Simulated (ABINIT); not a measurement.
# BN (R3m): G0W0 in ABINIT against the wavefunction cutoff in GW

How does the gap of BN (R3m) converge in the wavefunction cutoff in GW?

Program: ABINIT 10.8.3. Level of theory: LDA and many-body steps on it, plane waves. Results are calculated unless marked as measured.

Report form: the programs' logs are mostly left out.

## 1. The starting structure

The structure is trigonal, space group R3m (No. 160). The conventional cell has a = 2.502 Å, b = 2.502 Å, c = 10.119 Å, α = 90.00°, β = 90.00°, γ = 120.00°. Nearest to B lie 3 N at 1.44 Å. N has 3 B at 1.44 Å nearest. Farther neighbours and most contacts between anions are not listed.

Structure file:

```cif
data_structure
_symmetry_space_group_name_H-M 'R3m:H'
_symmetry_Int_Tables_number 160
_cell_length_a 2.5022
_cell_length_b 2.5022
_cell_length_c 10.1188
_cell_angle_alpha 90.000
_cell_angle_beta 90.000
_cell_angle_gamma 120.000
_cell_volume 54.87
loop_
_atom_site_label
_atom_site_type_symbol
_atom_site_symmetry_multiplicity
_atom_site_Wyckoff_symbol
_atom_site_fract_x
_atom_site_fract_y
_atom_site_fract_z
_atom_site_occupancy
B1 B 3 a 0.00000 0.00000 0.00033 1
N1 N 3 a 0.66667 0.33333 0.00057 1
```

The cell and positions are those that the Materials Project relaxed with its own functionals (PBE, PBE+U or r2SCAN), kept fixed. This is not the form that BN usually takes at ambient conditions.

## 2. Screening, 6×6×6 mesh, 12 bands, screening to 106.1 eV

This step: ABINIT 10.8.3; RPA screening on LDA, plane waves, norm-conserving pseudopotentials.

The RPA dielectric matrix is built and inverted for each q.

The input, run.abi:

```
acell 3*1.0 Angstrom
rprim 
  1.251121783212 0.722335498301 3.372934403305
  -1.251121783212 0.722335498301 3.372934403305
  -0.000000000000 -1.444670996678 3.372934403289
ntypat 2
znucl 5 7
natom 2
typat 1 2
xred 
  0.999671200000 0.999671200000 0.999671200000
  0.332761800000 0.332761800000 0.332761800000
pp_dirpath "pseudos"
pseudos "B.upf, N.upf"
ecut 36
ngkpt 6 6 6
nshiftk 1
shiftk 0 0 0
kptopt 1
chksymbreak 0
istwfk *1
occopt 1
irdwfk 1
optdriver 3
nband 12
ecuteps 3.9
inclvkb 2
awtr 1
symchi 1
ecutwfn 10.8
indata_prefix "in"
outdata_prefix "out"
tmpdata_prefix "tmp"
```

Run with:

```console
$ OMP_NUM_THREADS=1 mpirun -n 4 abinit run.abi > log
```

Wall time 4.5 s (4 MPI ranks of Arm Neoverse V2, shared host); peak memory 0.3 GiB.

Numbers from this step:

```yaml
eps_infinity_with_local_fields_on_this_mesh_along_the_program_s_q_direction: 3.924
the_same_without_local_fields: 4.221
plasma_frequency: 24.50 eV
plane_waves_in_the_screening_matrix: 41
```

Local fields lower ε∞ by 7 %.

## 3. 10.8 Ha

This step: G0W0 on LDA, plane waves, norm-conserving pseudopotentials.

Edit run.abi of step 2 so:

```diff
@@ -23,8 +23,19 @@
 irdwfk 1
-optdriver 3
+optdriver 4
 nband 12
+gwcalctyp 0
+ecutsigx 10.8
+symsigma 1
+nkptgw 3
+kptgw 
+  -0.3333333333 0.3333333333 0.0000000000
+  0.5000000000 0.5000000000 0.0000000000
+  0.0000000000 0.0000000000 0.0000000000
+bdgw 
+  3 6
+  3 6
+  3 7
 ecuteps 3.9
-inclvkb 2
-awtr 1
-symchi 1
+irdscr 1
+ppmodel 1
 ecutwfn 10.8
```

The job ended after 1.9 s (4 MPI ranks; peak memory 0.09 GiB; 7.5 s of CPU time).

Numbers from this step:

| Item | Value |
| --- | --- |
| G0W0 gap on the points computed | 5.781 eV |
| starting gap on the mesh | 4.132 eV |
| k of the valence top | -0.3333, 0.3333, 0 |
| k of the conduction bottom | 0.5, 0.5, 0 |
| Z at the valence top | 0.812 |
| Z at the conduction bottom | 0.84 |
| least direct G0W0 gap on the computed points | 6.345 eV |

## 4. Screening, 6×6×6 mesh, 12 bands, screening to 106.1 eV

This step: RPA screening on LDA, plane waves, norm-conserving pseudopotentials.

Edit run.abi of step 3 so:

```diff
@@ -23,20 +23,9 @@
 irdwfk 1
-optdriver 4
+optdriver 3
 nband 12
-gwcalctyp 0
-ecutsigx 10.8
-symsigma 1
-nkptgw 3
-kptgw 
-  -0.3333333333 0.3333333333 0.0000000000
-  0.5000000000 0.5000000000 0.0000000000
-  0.0000000000 0.0000000000 0.0000000000
-bdgw 
-  3 6
-  3 6
-  3 7
 ecuteps 3.9
-irdscr 1
-ppmodel 1
-ecutwfn 10.8
+inclvkb 2
+awtr 1
+symchi 1
+ecutwfn 18
 indata_prefix "in"
```

The job ended after 3.7 s (4 MPI ranks; peak memory 0.34 GiB; 14 s of CPU time).

Numbers from this step:

* ε∞ with local fields, on this mesh, along the program's q direction: 3.885
* the same without local fields: 4.177
* plasma frequency: 24.55 eV
* plane waves in the screening matrix: 41

## 5. 18 Ha

The self-energy is evaluated for the states that the input lists, and the levels follow from it, in one-shot runs by the linearised quasiparticle equation.

This step: G0W0 on LDA, plane waves, norm-conserving pseudopotentials.

Edit run.abi of step 4 so:

```diff
@@ -23,8 +23,19 @@
 irdwfk 1
-optdriver 3
+optdriver 4
 nband 12
+gwcalctyp 0
+ecutsigx 18
+symsigma 1
+nkptgw 3
+kptgw 
+  -0.3333333333 0.3333333333 0.0000000000
+  0.5000000000 0.5000000000 0.0000000000
+  0.0000000000 0.0000000000 0.0000000000
+bdgw 
+  3 6
+  3 6
+  3 7
 ecuteps 3.9
-inclvkb 2
-awtr 1
-symchi 1
+irdscr 1
+ppmodel 1
 ecutwfn 18
```

Elapsed: 2 s, on 4 MPI ranks; peak memory 0.1 GiB.

Numbers from this step:

- G0W0 gap on the points computed: 5.842 eV
- starting gap on the mesh: 4.132 eV
- k of the valence top: -0.3333, 0.3333, 0
- k of the conduction bottom: 0.5, 0.5, 0
- Z at the valence top: 0.808
- Z at the conduction bottom: 0.84
- least direct G0W0 gap on the computed points: 6.409 eV

The gap on the mesh goes from 4.13 eV to 5.84 eV, a correction of +1.71 eV.

## 6. Screening, 6×6×6 mesh, 12 bands, screening to 106.1 eV

This step: RPA screening on LDA, plane waves, norm-conserving pseudopotentials.

Edit run.abi of step 5 so:

```diff
@@ -23,20 +23,9 @@
 irdwfk 1
-optdriver 4
+optdriver 3
 nband 12
-gwcalctyp 0
-ecutsigx 18
-symsigma 1
-nkptgw 3
-kptgw 
-  -0.3333333333 0.3333333333 0.0000000000
-  0.5000000000 0.5000000000 0.0000000000
-  0.0000000000 0.0000000000 0.0000000000
-bdgw 
-  3 6
-  3 6
-  3 7
 ecuteps 3.9
-irdscr 1
-ppmodel 1
-ecutwfn 18
+inclvkb 2
+awtr 1
+symchi 1
+ecutwfn 27
 indata_prefix "in"
```

Wall time 7.6 s (4 MPI ranks); peak memory 0.44 GiB; 30 s of CPU time.

This step gave:

| Item | Value |
| --- | --- |
| ε∞ with local fields, on this mesh, along the program's q direction | 3.874 |
| the same without local fields | 4.164 |
| plasma frequency | 24.56 eV |
| plane waves in the screening matrix | 41 |

## 7. 27 Ha

This step: G0W0 on LDA, plane waves, norm-conserving pseudopotentials.

Edit run.abi of step 6 so:

```diff
@@ -23,8 +23,19 @@
 irdwfk 1
-optdriver 3
+optdriver 4
 nband 12
+gwcalctyp 0
+ecutsigx 27
+symsigma 1
+nkptgw 3
+kptgw 
+  -0.3333333333 0.3333333333 0.0000000000
+  0.5000000000 0.5000000000 0.0000000000
+  0.0000000000 0.0000000000 0.0000000000
+bdgw 
+  3 6
+  3 6
+  3 7
 ecuteps 3.9
-inclvkb 2
-awtr 1
-symchi 1
+irdscr 1
+ppmodel 1
 ecutwfn 27
```

It took 2.9 s on 4 MPI ranks; peak memory 0.14 GiB; 11 s of CPU time.

This step gave:

```yaml
g0w0_gap_on_the_points_computed: 5.860 eV
starting_gap_on_the_mesh: 4.132 eV
k_of_the_valence_top: -0.3333, 0.3333, 0
k_of_the_conduction_bottom: 0.5, 0.5, 0
least_direct_g0w0_gap_on_the_computed_points: 6.428 eV
```

Against the run before, the gap moves by +0.018 eV.

## 8. Screening, 6×6×6 mesh, 12 bands, screening to 106.1 eV

This step: RPA screening on LDA, plane waves, norm-conserving pseudopotentials.

Edit run.abi of step 7 so:

```diff
@@ -23,20 +23,8 @@
 irdwfk 1
-optdriver 4
+optdriver 3
 nband 12
-gwcalctyp 0
-ecutsigx 27
-symsigma 1
-nkptgw 3
-kptgw 
-  -0.3333333333 0.3333333333 0.0000000000
-  0.5000000000 0.5000000000 0.0000000000
-  0.0000000000 0.0000000000 0.0000000000
-bdgw 
-  3 6
-  3 6
-  3 7
 ecuteps 3.9
-irdscr 1
-ppmodel 1
-ecutwfn 27
+inclvkb 2
+awtr 1
+symchi 1
 indata_prefix "in"
```

Elapsed: 6.4 s, on 4 MPI ranks; peak memory 0.49 GiB; 26 s of CPU time.

This step gave:

```yaml
eps_infinity_with_local_fields_on_this_mesh_along_the_program_s_q_direction: 3.872
the_same_without_local_fields: 4.162
plasma_frequency: 24.56 eV
plane_waves_in_the_screening_matrix: 41
```

## 9. 36 Ha

This step: G0W0 on LDA, plane waves, norm-conserving pseudopotentials.

Edit run.abi of step 8 so:

```diff
@@ -23,8 +23,19 @@
 irdwfk 1
-optdriver 3
+optdriver 4
 nband 12
+gwcalctyp 0
+ecutsigx 36
+symsigma 1
+nkptgw 3
+kptgw 
+  -0.3333333333 0.3333333333 0.0000000000
+  0.5000000000 0.5000000000 0.0000000000
+  0.0000000000 0.0000000000 0.0000000000
+bdgw 
+  3 6
+  3 6
+  3 7
 ecuteps 3.9
-inclvkb 2
-awtr 1
-symchi 1
+irdscr 1
+ppmodel 1
 indata_prefix "in"
```

It took 3.2 s on 4 MPI ranks; peak memory 0.42 GiB; 13 s of CPU time.

This step gave:

| Quantity | Value |
| --- | --- |
| G0W0 gap on the points computed | 5.865 eV |
| starting gap on the mesh | 4.132 eV |
| k of the valence top | -0.3333, 0.3333, 0 |
| k of the conduction bottom | 0.5, 0.5, 0 |
| least direct G0W0 gap on the computed points | 6.433 eV |

Against the run before, the gap moves by +0.005 eV.

## 10. Side by side

Times are wall times on 4 MPI ranks of Arm Neoverse V2, shared host, good to a factor of about two. A run's time includes the screening step that it read.

```
    run   mesh  bands  screening cutoff (eV)  DFT gap (eV)  gap on the mesh (eV)  direct (eV)  ε∞ used   time
10.8 Ha  6×6×6     12                  106.1         4.132                 5.781        6.345     3.92  6.5 s
  18 Ha  6×6×6     12                  106.1         4.132                 5.842        6.409     3.88  5.6 s
  27 Ha  6×6×6     12                  106.1         4.132                 5.860        6.428     3.87   11 s
  36 Ha  6×6×6     12                  106.1         4.132                 5.865        6.433     3.87  9.6 s
```

## 11. Outcome

| Quantity | Value |
| --- | --- |
| 10.8 Ha | 5.781 eV |
| 18 Ha | 5.842 eV |
| 27 Ha | 5.860 eV |
| 36 Ha | 5.865 eV |
| known limits | not at the basis limit |

**Reading.** The setting moved: wavefunction cutoff in GW. From 10.8 Ha to 36 Ha the gap moves by +0.08 eV. It holds to 0.03 eV from 18 Ha on. Bands and screening cutoff are coupled, so a series along one setting does not show full convergence. The exchange cutoff follows the wavefunction cutoff here. Bands and cutoff are finite, so the gap is not at the basis limit. The miss can reach some tenths of an eV and take either sign; the mesh is an error of its own. In the G0W0 runs levels were corrected at 3 k points alone, so a gap called «on the mesh» is the least over those, and an edge elsewhere would be missed.

[Paths, hosts, dates, memory and timing lines, banners, echoed tables and standing remarks are left out of the program output.]

[Logs are printed without paths, hosts, clocks, repeated set-up lines and the standing remarks that a program may print on its own settings, such as how far it seeks lower states.]

[Runs of the session that timed out or met a known fault of the program may be left out.]

[Hosts, paths, dates, database ids (printed as entryN), source tags and the programs' standing remarks are cut or masked in the printed files.]

[G0W0 gaps are taken among the corrected bands and points alone; a level outside them can change the order at an edge.]

[Where the unnamed code stands beside ABINIT at settings called matched, ABINIT's density can come from a denser mesh and the files from another edition; pairs whose starting gaps differed by over 0.03 eV were left out, so agreement reads better than it is.]
